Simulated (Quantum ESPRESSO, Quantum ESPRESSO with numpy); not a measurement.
# Strain and the band edges of K2Te, part 2 of 2

Wanted: volume and shear deformation potentials of K2Te, with elastic constants from the same runs. The cell was relaxed beforehand at this level; its volume lies 9.9 % under that of the starting entry.

Quantum ESPRESSO 7.5; DFT LDA, scalar-relativistic, plane waves, GBRV ultrasoft pseudopotentials.

So far. Step 6 (Ground state of the strained cell: uniform, -1 %): The run ends at a pressure of 0.24 GPa. Step 8 (Ground state of the strained cell: along z, +1 %): The run ends at a pressure of -0.50 GPa.

The database entry behind the starting cell differs from later determinations by our own check (0.1 to 0.3 % short, probably kX units), so it need not match the best structure at ambient conditions.

### Step 10. Ground state of the strained cell: along z, -1 %

The opposite sign, so that central differences cancel the even orders.

The cell differs from the one that the last finished run ended in (a 5.595 → 5.540 Å, b 5.595 → 5.540 Å, α 60.2 → 59.8°, β 60.2 → 59.8°, γ 59.7 → 60.3°).

The input, scf.in:

```
&control
   calculation = 'scf'
   prefix = 'x'
   outdir = './tmp'
   pseudo_dir = './pseudo'
   tprnfor = .true.
   tstress = .true.
/
&system
   ibrav = 0
   nat = 3
   ntyp = 2
   ecutwfc = 40.0
   ecutrho = 240.0
   occupations = 'fixed'
   nbnd = 14
/
&electrons
   conv_thr = 1.0d-10
   mixing_beta = 0.7
   electron_maxstep = 100
/
ATOMIC_SPECIES
 K      39.0983  K.upf
 Te    127.6000  Te.upf
CELL_PARAMETERS angstrom
     0.000000000    3.936722228    3.897355006
     3.936722228    0.000000000    3.897355006
     3.936722228    3.936722228    0.000000000
ATOMIC_POSITIONS crystal
 K      0.250000000   0.250000000   0.250000000
 K      0.750000000   0.750000000   0.750000000
 Te     0.000000000   0.000000000   0.000000000
K_POINTS automatic
 4 4 4 0 0 0
```

The run is started by

```sh
$ OMP_NUM_THREADS=1 mpirun -n 4 pw.x -nk 4 -in scf.in > scf.out
```

Log:

```text
[banner, memory and clock lines left out]
Program PWSCF v.7.5

     Message from routine setup:
     using ibrav=0 with symmetry is DISCOURAGED, use correct ibrav instead

     G-vector sticks info

     bravais-lattice index     =            0
     lattice parameter (alat)  =      10.4683  a.u.
     unit-cell volume          =     815.2036 (a.u.)^3
     number of atoms/cell      =            3
     number of atomic types    =            2
     number of electrons       =        24.00
[...]
atom    3 type  2   force =     0.00000000    0.00000000    0.00000000

     Total force =     0.000000     Total SCF correction =     0.000000

     Computing stress (Cartesian axis) and pressure

          total   stress  (Ry/bohr**3)                   (kbar)     P=       -1.48
[...]
0.00000000  -0.00001341  -0.00000000            0.00       -1.97       -0.00
  -0.00000000  -0.00000000  -0.00000341           -0.00       -0.00       -0.50

     XML data file, charge density, pseudopotentials, collected wavefunctions
[key lines of the parts left out:]
!    total energy              =    -140.69341349 Ry
convergence has been achieved in  18 iterations
```

It took 11 s on 4 MPI ranks of Arm Neoverse V2, shared host; peak memory 0.22 GiB; 43 s of CPU time.

The run ends at a pressure of -0.15 GPa.

### Step 11. Strained cell: along z, -1 %

The input, bands.in:

```
&control
  verbosity = 'high'
   calculation = 'bands'
   prefix = 'x'
   outdir = './tmp'
   pseudo_dir = './pseudo'
/
&system
  nbnd = 18
   ibrav = 0
   nat = 3
   ntyp = 2
   ecutwfc = 40.0
   ecutrho = 240.0
   occupations = 'fixed'
/
&electrons
  diago_full_acc = .true.
  diago_thr_init = 1.0d-9
   conv_thr = 1.0d-10
   mixing_beta = 0.7
   electron_maxstep = 100
/
ATOMIC_SPECIES
 K      39.0983  K.upf
 Te    127.6000  Te.upf
CELL_PARAMETERS angstrom
     0.000000000    3.936722228    3.897355006
     3.936722228    0.000000000    3.897355006
     3.936722228    3.936722228    0.000000000
ATOMIC_POSITIONS crystal
 K      0.250000000   0.250000000   0.250000000
 K      0.750000000   0.750000000   0.750000000
 Te     0.000000000   0.000000000   0.000000000
K_POINTS crystal
 7
   0.000000000  0.000000000  0.000000000 1
   0.000000000 -0.365011137  0.365011137 1
  -0.365011137  0.000000000  0.365011137 1
  -0.365011137  0.365011137  0.000000000 1
  -0.365011137  0.269977726 -0.365011137 1
  -0.365011137 -0.365011137  0.269977726 1
   0.269977726 -0.365011137 -0.365011137 1
```

The run is started by

```sh
$ OMP_NUM_THREADS=1 mpirun -n 4 pw.x -nk 4 -in bands.in > bands.out
```

Log:

```text
[banner, memory and clock lines left out]
Program PWSCF v.7.5

     Atomic positions and unit cell read from directory:
     ./tmp/x.save/

     Message from routine setup:
     using ibrav=0 with symmetry is DISCOURAGED, use correct ibrav instead

     G-vector sticks info

     bravais-lattice index     =            0
     lattice parameter (alat)  =      10.4683  a.u.
     unit-cell volume          =     815.2036 (a.u.)^3
     number of atoms/cell      =            3
     number of atomic types    =            2
     number of electrons       =        24.00
[...]
-26.6556 -26.6496 -10.5658 -10.4771 -10.4600 -10.3047 -10.2972 -10.2503
[...]
8.3454   8.9598

          k = 0.5136 0.0000-0.5188 (  3481 PWs)   bands (ev):

[...]
8.3454   8.9598

          k = 0.5136-0.5136-0.0000 (  3484 PWs)   bands (ev):

[...]
8.3596   8.9339

     [... levels at further points cut ...]
          k =-0.7036 0.1900 0.1919 (  3481 PWs)   bands (ev):

   -26.6556 -26.6496 -10.5658 -10.4771 -10.4600 -10.3047 -10.2972 -10.2503
    -6.1335   1.6363   1.9798   2.3308   5.6285   7.0163   8.1133   8.2099
     8.3454   8.9598

     XML data file, pseudopotentials, collected wavefunctions
```

Elapsed: 3.6 s, on 4 MPI ranks; peak memory 0.22 GiB; 14 s of CPU time.

From the highest filled level of the list; bands 1 to 12 are filled. Levels at the listed points:

```tsv
k1	k2	k3	band 10 (eV)	band 11 (eV)	band 12 (eV)	band 13 (eV)	band 14 (eV)	band 15 (eV)
0	0	0	-0.1351	-0.1351	-0.1231	2.2	4.813	4.856
0	-0.365	0.365	-0.6945	-0.351	0	3.298	4.686	5.782
-0.365	0	0.365	-0.6945	-0.351	0	3.298	4.686	5.782
-0.365	0.365	0	-0.6791	-0.3573	-0.0174	3.297	4.65	5.744
-0.365	0.27	-0.365	-0.6945	-0.351	0	3.298	4.686	5.782
-0.365	-0.365	0.27	-0.6791	-0.3573	-0.0174	3.297	4.65	5.744
0.27	-0.365	-0.365	-0.6945	-0.351	0	3.298	4.686	5.782
```

### Step 12. Ground state of the strained cell: shear along [111], +1 %

A shear along [111] gives the trigonal potential and C44. The ions follow it, since the sublattices can shift against each other.

The cell differs from the one that the last finished run ended in (a 5.540 → 5.624 Å, b 5.540 → 5.624 Å, c 5.567 → 5.624 Å, α 59.8 → 58.7°, β 59.8 → 58.7°, γ 60.3 → 58.7°).

The input, relax.in:

```
&control
   calculation = 'relax'
   prefix = 'x'
   outdir = './tmp'
   pseudo_dir = './pseudo'
   tprnfor = .true.
   tstress = .true.
   forc_conv_thr = 1.5d-04
   etot_conv_thr = 1.0d-06
   nstep = 40
/
&system
   ibrav = 0
   nat = 3
   ntyp = 2
   ecutwfc = 40.0
   ecutrho = 240.0
   occupations = 'fixed'
   nbnd = 14
/
&electrons
   conv_thr = 1.0d-10
   mixing_beta = 0.7
   electron_maxstep = 100
/
&ions
/
ATOMIC_SPECIES
 K      39.0983  K.upf
 Te    127.6000  Te.upf
CELL_PARAMETERS angstrom
     0.078734445    3.976089450    3.976089450
     3.976089450    0.078734445    3.976089450
     3.976089450    3.976089450    0.078734445
ATOMIC_POSITIONS crystal
 K      0.250000000   0.250000000   0.250000000
 K      0.750000000   0.750000000   0.750000000
 Te     0.000000000   0.000000000   0.000000000
K_POINTS automatic
 4 4 4 0 0 0
```

The run is started by

```sh
$ OMP_NUM_THREADS=1 mpirun -n 4 pw.x -nk 4 -in relax.in > relax.out
```

Log:

```text
[banner, memory and clock lines left out]
Program PWSCF v.7.5

     Message from routine setup:
     using ibrav=0 with symmetry is DISCOURAGED, use correct ibrav instead

     G-vector sticks info

     bravais-lattice index     =            0
     lattice parameter (alat)  =      10.6270  a.u.
     unit-cell volume          =     823.1926 (a.u.)^3
     number of atoms/cell      =            3
     number of atomic types    =            2
     number of electrons       =        24.00
[...]
bfgs converged in   9 scf cycles and   8 bfgs steps
     (criteria: energy <  1.0E-06 Ry, force <  1.5E-04 Ry/Bohr)

     End of BFGS Geometry Optimization

     Final energy             =    -140.6934411247 Ry

     File ./tmp/x.bfgs deleted, as requested
Begin final coordinates

ATOMIC_POSITIONS (crystal)
[...]
K                0.7522997506        0.7522997506        0.7522997506
Te               0.0000000000       -0.0000000000        0.0000000000
End final coordinates

     XML data file, charge density, pseudopotentials, collected wavefunctions
[key lines of the parts left out:]
!    total energy              =    -140.69344112 Ry
convergence has been achieved in  11 iterations
```

Wall time 45 s (4 MPI ranks); peak memory 0.22 GiB; 3 min of CPU time.

The relaxation ends 0.7 meV an atom lower, with a largest force of 2.5e-5 eV/Å.

### Step 13. Strained cell: shear along [111], +1 %

Changes to bands.in since step 11:

```diff
@@ -27,8 +27,8 @@
 CELL_PARAMETERS angstrom
-     0.000000000    3.936722228    3.897355006
-     3.936722228    0.000000000    3.897355006
-     3.936722228    3.936722228    0.000000000
+     0.078734445    3.976089450    3.976089450
+     3.976089450    0.078734445    3.976089450
+     3.976089450    3.976089450    0.078734445
 ATOMIC_POSITIONS crystal
- K      0.250000000   0.250000000   0.250000000
- K      0.750000000   0.750000000   0.750000000
+ K      0.247700249   0.247700249   0.247700249
+ K      0.752299751   0.752299751   0.752299751
  Te     0.000000000   0.000000000   0.000000000
```

The run is started by

```sh
$ OMP_NUM_THREADS=1 mpirun -n 4 pw.x -nk 4 -in bands.in > bands.out
```

Log:

```text
[banner, memory and clock lines left out]
Program PWSCF v.7.5

     Atomic positions and unit cell read from directory:
     ./tmp/x.save/

     Message from routine setup:
     using ibrav=0 with symmetry is DISCOURAGED, use correct ibrav instead

     G-vector sticks info

     bravais-lattice index     =            0
     lattice parameter (alat)  =      10.6270  a.u.
     unit-cell volume          =     823.1926 (a.u.)^3
     number of atoms/cell      =            3
     number of atomic types    =            2
     number of electrons       =        24.00
[...]
-26.7358 -26.7310 -10.6391 -10.5491 -10.5392 -10.3861 -10.3752 -10.3322
[...]
8.2590   8.8896

          k = 0.5267-0.0000-0.5267 (  3502 PWs)   bands (ev):

[...]
8.2590   8.8896

          k = 0.5267-0.5267 0.0000 (  3502 PWs)   bands (ev):

[...]
8.2590   8.8896

     [... levels at further points cut ...]
          k =-0.7182 0.1980 0.1980 (  3516 PWs)   bands (ev):

   -26.7361 -26.7307 -10.6416 -10.5484 -10.5362 -10.3824 -10.3789 -10.3322
    -6.1966   1.5837   1.9061   2.2851   5.5608   6.9146   8.0621   8.1251
     8.3080   8.8298

     XML data file, pseudopotentials, collected wavefunctions
```

Wall time 3.7 s (4 MPI ranks); peak memory 0.22 GiB.

From the highest filled level of the list; bands 1 to 12 are filled. Levels at the listed points:

```tsv
k1	k2	k3	band 10 (eV)	band 11 (eV)	band 12 (eV)	band 13 (eV)	band 14 (eV)	band 15 (eV)
0	0	0	-0.1856	-0.1152	-0.1152	2.16	4.823	4.823
0	-0.365	0.365	-0.6937	-0.3558	-0.0443	3.288	4.643	5.688
-0.365	0	0.365	-0.6937	-0.3558	-0.0443	3.288	4.643	5.688
-0.365	0.365	0	-0.6937	-0.3558	-0.0443	3.288	4.643	5.688
-0.365	0.27	-0.365	-0.7014	-0.379	0	3.276	4.63	5.777
-0.365	-0.365	0.27	-0.7014	-0.379	0	3.276	4.63	5.777
0.27	-0.365	-0.365	-0.7014	-0.379	0	3.276	4.63	5.777
```

### Step 14. Ground state of the strained cell: shear along [111], -1 %

The opposite sign, so that central differences cancel the even orders.

The cell differs from the one that the last finished run ended in (a 5.624 → 5.512 Å, b 5.624 → 5.512 Å, c 5.624 → 5.512 Å, α 58.7 → 61.3°, β 58.7 → 61.3°, γ 58.7 → 61.3°).

Changes to relax.in since step 12:

```diff
@@ -31,5 +31,5 @@
 CELL_PARAMETERS angstrom
-     0.078734445    3.976089450    3.976089450
-     3.976089450    0.078734445    3.976089450
-     3.976089450    3.976089450    0.078734445
+    -0.078734445    3.897355006    3.897355006
+     3.897355006   -0.078734445    3.897355006
+     3.897355006    3.897355006   -0.078734445
 ATOMIC_POSITIONS crystal
```

The run is started by

```sh
$ OMP_NUM_THREADS=1 mpirun -n 4 pw.x -nk 4 -in relax.in > relax.out
```

Log:

```text
[banner, memory and clock lines left out]
Program PWSCF v.7.5

     Message from routine setup:
     using ibrav=0 with symmetry is DISCOURAGED, use correct ibrav instead

     G-vector sticks info

     bravais-lattice index     =            0
     lattice parameter (alat)  =      10.4167  a.u.
     unit-cell volume          =     823.1893 (a.u.)^3
     number of atoms/cell      =            3
     number of atomic types    =            2
     number of electrons       =        24.00
[...]
bfgs converged in   9 scf cycles and   8 bfgs steps
     (criteria: energy <  1.0E-06 Ry, force <  1.5E-04 Ry/Bohr)

     End of BFGS Geometry Optimization

     Final energy             =    -140.6934599368 Ry

     File ./tmp/x.bfgs deleted, as requested
Begin final coordinates

ATOMIC_POSITIONS (crystal)
[...]
K                0.7472906419        0.7472906419        0.7472906419
Te               0.0000000000       -0.0000000000       -0.0000000000
End final coordinates

     XML data file, charge density, pseudopotentials, collected wavefunctions
[key lines of the parts left out:]
!    total energy              =    -140.69345994 Ry
convergence has been achieved in   9 iterations
```

It took 45 s on 4 MPI ranks; peak memory 0.22 GiB.

The relaxation ends 1.0 meV an atom lower, with a largest force of 3.0e-4 eV/Å.

### Step 15. Strained cell: shear along [111], -1 %

Changes to bands.in since step 13:

```diff
@@ -27,8 +27,8 @@
 CELL_PARAMETERS angstrom
-     0.078734445    3.976089450    3.976089450
-     3.976089450    0.078734445    3.976089450
-     3.976089450    3.976089450    0.078734445
+    -0.078734445    3.897355006    3.897355006
+     3.897355006   -0.078734445    3.897355006
+     3.897355006    3.897355006   -0.078734445
 ATOMIC_POSITIONS crystal
- K      0.247700249   0.247700249   0.247700249
- K      0.752299751   0.752299751   0.752299751
+ K      0.252709358   0.252709358   0.252709358
+ K      0.747290642   0.747290642   0.747290642
  Te     0.000000000   0.000000000   0.000000000
```

The run is started by

```sh
$ OMP_NUM_THREADS=1 mpirun -n 4 pw.x -nk 4 -in bands.in > bands.out
```

Log:

```text
[banner, memory and clock lines left out]
Program PWSCF v.7.5

     Atomic positions and unit cell read from directory:
     ./tmp/x.save/

     Message from routine setup:
     using ibrav=0 with symmetry is DISCOURAGED, use correct ibrav instead

     G-vector sticks info

     bravais-lattice index     =            0
     lattice parameter (alat)  =      10.4167  a.u.
     unit-cell volume          =     823.1893 (a.u.)^3
     number of atoms/cell      =            3
     number of atomic types    =            2
     number of electrons       =        24.00
[...]
-26.7360 -26.7313 -10.6417 -10.5493 -10.5357 -10.3820 -10.3792 -10.3323
[...]
8.2892   8.8302

          k = 0.5060-0.0000-0.5060 (  3506 PWs)   bands (ev):

[...]
8.2892   8.8302

          k = 0.5060-0.5060 0.0000 (  3506 PWs)   bands (ev):

[...]
8.2892   8.8302

     [... levels at further points cut ...]
          k =-0.6964 0.1839 0.1839 (  3505 PWs)   bands (ev):

   -26.7364 -26.7309 -10.6394 -10.5490 -10.5397 -10.3867 -10.3750 -10.3325
    -6.1948   1.5910   1.9297   2.2405   5.5740   6.9321   7.9605   8.1495
     8.2749   8.8898

     XML data file, pseudopotentials, collected wavefunctions
```

Wall time 3.7 s (4 MPI ranks); peak memory 0.22 GiB.

From the highest filled level of the list; bands 1 to 12 are filled. Levels at the listed points:

```tsv
k1	k2	k3	band 10 (eV)	band 11 (eV)	band 12 (eV)	band 13 (eV)	band 14 (eV)	band 15 (eV)
0	0	0	-0.1621	-0.1621	-0.0926	2.159	4.824	4.824
0	-0.365	0.365	-0.7013	-0.3797	0	3.275	4.625	5.787
-0.365	0	0.365	-0.7013	-0.3797	0	3.275	4.625	5.787
-0.365	0.365	0	-0.7013	-0.3797	0	3.275	4.625	5.787
-0.365	0.27	-0.365	-0.6945	-0.3558	-0.045	3.288	4.647	5.675
-0.365	-0.365	0.27	-0.6945	-0.3558	-0.045	3.288	4.647	5.675
0.27	-0.365	-0.365	-0.6945	-0.3558	-0.045	3.288	4.647	5.675
```

### Step 16. Deformation potentials

Levels of different cells share no zero. Differences between bands need none; single edges are taken against the potential at the nuclei and a deep semicore band.

This step: DFT LDA, scalar-relativistic, plane waves, GBRV ultrasoft pseudopotentials (Quantum ESPRESSO with numpy post-processing).

Numbers from this step:

```yaml
bulk_modulus: 17.7 GPa
conduction_volume_potential: -0.496 eV, from the deepest semicore band
valence_volume_potential: 1.637 eV, from the deepest semicore band
c11: 27.6 GPa
c12: 12.6 GPa
c44: 7.4 GPa
effective_acoustic_potentials: 0.5 eV, electrons, as the scattering model takes them: the volume part, with a shear part where a uniaxial potential or b and d were obtained; below cubic symmetry the r.m.s. over the strain directions that were run, each counted once
volume_deformation_potential_of_the_gap: -2.133 eV, dE_gap/dlnV
pressure_coefficient_of_the_gap: 120.7 meV/GPa
```

Central differences at +-0.01; hydro per unit volume strain; trig: xy = yz = xz; mean over a degenerate set; potential at the nuclei: smooth potential under a Gaussian of 0.2 Å, mean over atoms; neither reference gives absolute potentials. Deformation, by row:

```tsv
strain	band	point	kx (Å⁻¹)	ky (Å⁻¹)	kz (Å⁻¹)	dE/d(strain), from the electrostatic potential at the nuclei (eV)	the same from the deepest semicore band (eV)	lowest branch less the mean (eV)	highest branch less the mean (eV)
hydro	conduction	Γ	0	0	0	-0.542	-0.496	-	-
hydro	valence	Γ-K 0.97	0	0.583	-0.583	1.591	1.637	-	-
zz	conduction	Γ	0	0	0	-0.543	-0.497	-	-
zz	valence	Γ-K 0.97	0	0.583	-0.583	1.013	1.059	-	-
zz	valence	Γ-K 0.97	0.583	-0.583	0	2.745	2.791	-	-
trig	conduction	Γ	0	0	0	-0.018	-0.019	-	-
trig	valence	Γ-K 0.97	0	0.583	-0.583	-2.245	-2.246	-	-
trig	valence	Γ-K 0.97	-0.583	0	-0.583	2.219	2.218	-	-
```

One per cent more volume, by uniform scaling, moves the gap of 2.19 eV by -21 meV.

### Step 17. Summary of results

```json
{
  "bulk modulus": "17.7 GPa",
  "conduction volume potential": "-0.496 eV, from the deepest semicore band",
  "valence volume potential": "1.637 eV, from the deepest semicore band",
  "C11": "27.6 GPa",
  "C12": "12.6 GPa",
  "C44": "7.4 GPa",
  "effective acoustic potentials": "0.5 eV, electrons, as the scattering model takes them: the volume part, with a shear part where a uniaxial potential or b and d were obtained; below cubic symmetry the r.m.s. over the strain directions that were run, each counted once",
  "volume deformation potential of the gap": "-2.133 eV, dE_gap/dlnV",
  "pressure coefficient of the gap": "120.7 meV/GPa"
}
```

The gap changes by -2.13 eV per unit of uniform volume strain, and by 121 meV per GPa of hydrostatic pressure. Uniform shrinking of the cell opens the gap. Differences between bands need no reference. Shifts of a single edge depend on the reference, and neither one used here is absolute. Spin–orbit coupling is left out, which can shift and split bands of the heavier elements. A valley off the symmetry points is so flat that its masses mean little at room temperature.

[Launcher and loader lines and one remark on files are left out of these logs.]

[Logs are printed without paths, hosts, clocks, repeated set-up lines and the standing remarks that a program may print on its own settings, such as how far it seeks lower states.]

[Hosts, paths, dates, database ids (printed as entryN), source tags and the programs' standing remarks are cut or masked in the printed files.]
